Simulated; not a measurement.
**Magnetic state of CoO from several starts**

Aim: find out whether CoO carries moments, and which collinear order costs least.

Program: an electronic-structure code. Level of theory: PBE with U = 3.5 eV on Co d; plane-wave spin-polarised DFT, collinear, default PAW files, self-consistent single point. Results are calculated unless marked as measured.

Most raw output is cut from this account.

In doubt: warnings of the run leave room for a lower electronic state (step 3), so energies may not be the lowest and differences between runs may mislead.

### 1. The structure

Symmetry: Fm-3m, No. 225, cubic system. Conventional cell: a = 4.263 Å, b = 4.263 Å, c = 4.263 Å, α = 90.00°, β = 90.00°, γ = 90.00°. Co has 6 O at 2.13 Å nearest. Nearest to O lie 6 Co at 2.13 Å. Farther neighbours and most contacts between anions are not listed.

### 2. Start 1: ferro +

The first start has every moment pointing the same way.

input.yaml reads:

```yaml
crystal:
  lattice:
    - [0.0, 2.1315, 2.1315]
    - [2.1315, 0.0, 2.1315]
    - [2.1315, 2.1315, 0.0]
  atoms:
    - { symbol: Co, position: [0.0, 0.0, 0.0], spin: 3.0 }
    - { symbol: O, position: [0.5, 0.5, 0.5] }
magnetization:
  spin_polarized: true
kpoints:
  mp_grid: { grid: [10, 10, 10] }
hamiltonian:
  xc: pbe
  hubbard: { sites: [{ species: Co, l: d, u_eff: 3.5 }] }
scf:
  occupations: { method: fermi_dirac, width: 0.1 }
  lower_state_search: "off"
checkpoint:
  write: ground.run
  compress: false
  write_wavefunctions: false
  write_every: 100000
```

Command:

```console
$ dft run input.yaml --threads 2 --pin off --max-ram 5120MiB --backend cpu --events-out ev --progress --plain --runs-dir out
```

Run time: 2.5 s. Hardware: 2 threads of Arm Neoverse V1, shared host; peak memory 0.27 GiB.

Site moment by atom:

| atom | site moment (μB) |
| --- | --- |
| Co1 | 2.47 |
| O2 | 0.20 |

The run ends ferromagnetic, with moments up to 2.47 μB.

### 3. Order 2, typed as antiferro q=(0,0,1/2) +−

Wavevectors q are in fractions of the reciprocal vectors of the first cell as typed.

Now an order with opposed moments, at the same cutoff and smearing.

The cell is doubled to 4 atoms to hold this order.

input.yaml, the sections that differ from step 2:

```yaml
crystal:
  lattice:
    - [0.0, 2.1315, 2.1315]
    - [2.1315, 0.0, 2.1315]
    - [4.263, 4.263, 0.0]
  atoms:
    - { symbol: Co, position: [0.0, 0.0, 0.0], spin: 3.0 }
    - { symbol: Co, position: [0.0, 0.0, 0.5], spin: -3.0 }
    - { symbol: O, position: [0.5, 0.5, 0.25] }
    - { symbol: O, position: [0.5, 0.5, 0.75] }
kpoints:
  mp_grid: { grid: [10, 10, 5] }
# magnetization, hamiltonian, scf, checkpoint: as in step 2
```

It took 12 s on 2 threads; peak memory 0.41 GiB.

Site moment by atom:

| atom | site moment (μB) |
| --- | --- |
| Co1 | 2.51 |
| Co2 | -2.51 |
| O3 | 0.00 |
| O4 | 0.00 |

The run ends antiferromagnetic, with moments up to 2.51 μB, 15.3 meV an atom below the first run in free energy.

### 4. Run 3 (antiferro q=(0,1/2,1/2) +−)

A self-consistent run from these starting moments shows which magnetic state they lead to.

This order needs a doubled cell of 4 atoms.

This run holds the same structure in another cell (b 3.014 → 6.029 Å, c 6.029 → 5.221 Å, α 60.0 → 30.0°, β 60.0 → 54.7°).

input.yaml, the sections that differ from step 3:

```yaml
crystal:
  lattice:
    - [0.0, 2.1315, 2.1315]
    - [4.263, 0.0, 4.263]
    - [4.263, 2.1315, 2.1315]
  atoms:
    - { symbol: Co, position: [0.0, 0.0, 0.0], spin: 3.0 }
    - { symbol: Co, position: [0.0, 0.5, 0.0], spin: -3.0 }
    - { symbol: O, position: [0.5, 0.0, 0.5] }
    - { symbol: O, position: [0.5, 0.5, 0.5] }
kpoints:
  mp_grid: { grid: [10, 5, 10] }
# magnetization, hamiltonian, scf, checkpoint: as in step 3
```

It took 4.4 s on 2 threads; peak memory 0.4 GiB; 8 s of CPU time.

Site moment by atom:

| atom | site moment (μB) |
| --- | --- |
| Co1 | 2.59 |
| Co2 | -2.59 |
| O3 | -0.13 |
| O4 | 0.13 |

The run ends antiferromagnetic, with moments up to 2.59 μB, 310 meV an atom below the first run in free energy.

### 5. Energies of the orders

Lowest of the starts tried; no proof of the ground state. Ranking, by row:

| typed order | final state | order kept | energy over the lowest (meV an atom) | energy (meV a magnetic atom) | largest moment (μB) | net moment (μB a cell) | atoms |
| --- | --- | --- | --- | --- | --- | --- | --- |
| antiferro q=(0,1/2,1/2) +- | antiferromagnetic | yes | 0 | 0 | 2.593 | 0 | 4 |
| antiferro q=(0,0,1/2) +- | antiferromagnetic | yes | 295 | 590.1 | 2.506 | 0 | 4 |
| ferro + | ferromagnetic | yes | 310.3 | 620.7 | 2.475 | 2.802 | 2 |

### 6. Check by the couplings

Couplings from a run on the lowest state (constrained moments), the nearest shells, then any above a tenth of the largest J:

| pair | distance (Å) | mean J (meV) | range within the shell (meV) |
| --- | --- | --- | --- |
| Co–Co | 3.01 | 0.0630 | 1.4 |
| Co–Co | 4.26 | -11.7 | 5.8 |
| Co–Co | 5.22 | 0.0126 | 0.048 |
| Co–Co | 6.03 | -0.116 | 0.55 |
| Co–Co | 6.74 | -0.0865 | 0.23 |
| Co–Co | 7.38 | -0.00437 | 0 |
| Co–Co | 7.98 | 3.3e-4 | 0.0100 |
| Co–Co | 8.53 | 0.452 | 0.51 |

With E = −Σ J e·e over ordered pairs, summed pair by pair out to 9.04 Å, the orders cost (meV a magnetic atom):

| typed order | self-consistent | from the couplings |
| --- | --- | --- |
| antiferro q=(0,1/2,1/2) +- | 0.0 | 0.0 |
| antiferro q=(0,0,1/2) +- | 590.1 | -150.3 |
| ferro + | 620.7 | -9.2 |

### 7. What came out

```
lowest state found                : antiferromagnetic (typed antiferro q=(0,1/2,1/2) +−)
largest site moment in that state : 2.59 μB
net moment a cell in that state   : 0 μB
next state                        : antiferromagnetic, 590 meV a magnetic atom higher
```

What this shows: Of the runs that finished, the antiferromagnetic state from the start «antiferro q=(0,1/2,1/2) +−» lies lowest, with moments up to 2.59 μB, 590 meV a magnetic atom below the next, another antiferromagnetic state. The moments on Co change by no more than 5 % between the orders, so they keep their size. A coupling run on the lowest state with moments reads a negative rotation (-301 meV a cell at q = (0.00, 0.00, -0.50) of its cell, a point of a coarse mesh), so another order, collinear or not, may lie lower; for orders in the ranking the self-consistent energies outweigh this reading. The couplings rank the orders otherwise than the self-consistent runs; why was not tested.

**Limits.** Only free energies at a smearing of 0.1 eV are compared; with states at the Fermi level the differences shift at zero width. Only 3 distinct end states were reached, which is no proof of the ground state: further patterns and wavevectors are not in the ranking. The cell is a database entry; whether it is the phase that this substance takes at low temperature was not checked, so the results belong to this structure alone. The program's own search for lower states was off in the run that this rests on. The orders lie much further apart than the couplings allow: they ended in unlike orbital states under U, so the ranking is not one of magnetic orders alone and the state may not be the lowest.

[Logs and program files are shortened in this print: banners, set-up blocks, solver, clock and traceback lines can be left out without a mark of their own.]

[Logs are printed without paths, hosts, clocks, repeated set-up lines and the standing remarks that a program may print on its own settings, such as how far it seeks lower states.]

[Hosts, paths, dates, database ids (printed as entryN), source tags and the programs' standing remarks are cut or masked in the printed files.]

[Where a cell is said to come from a database of computed structures, the database is the Materials Project.]
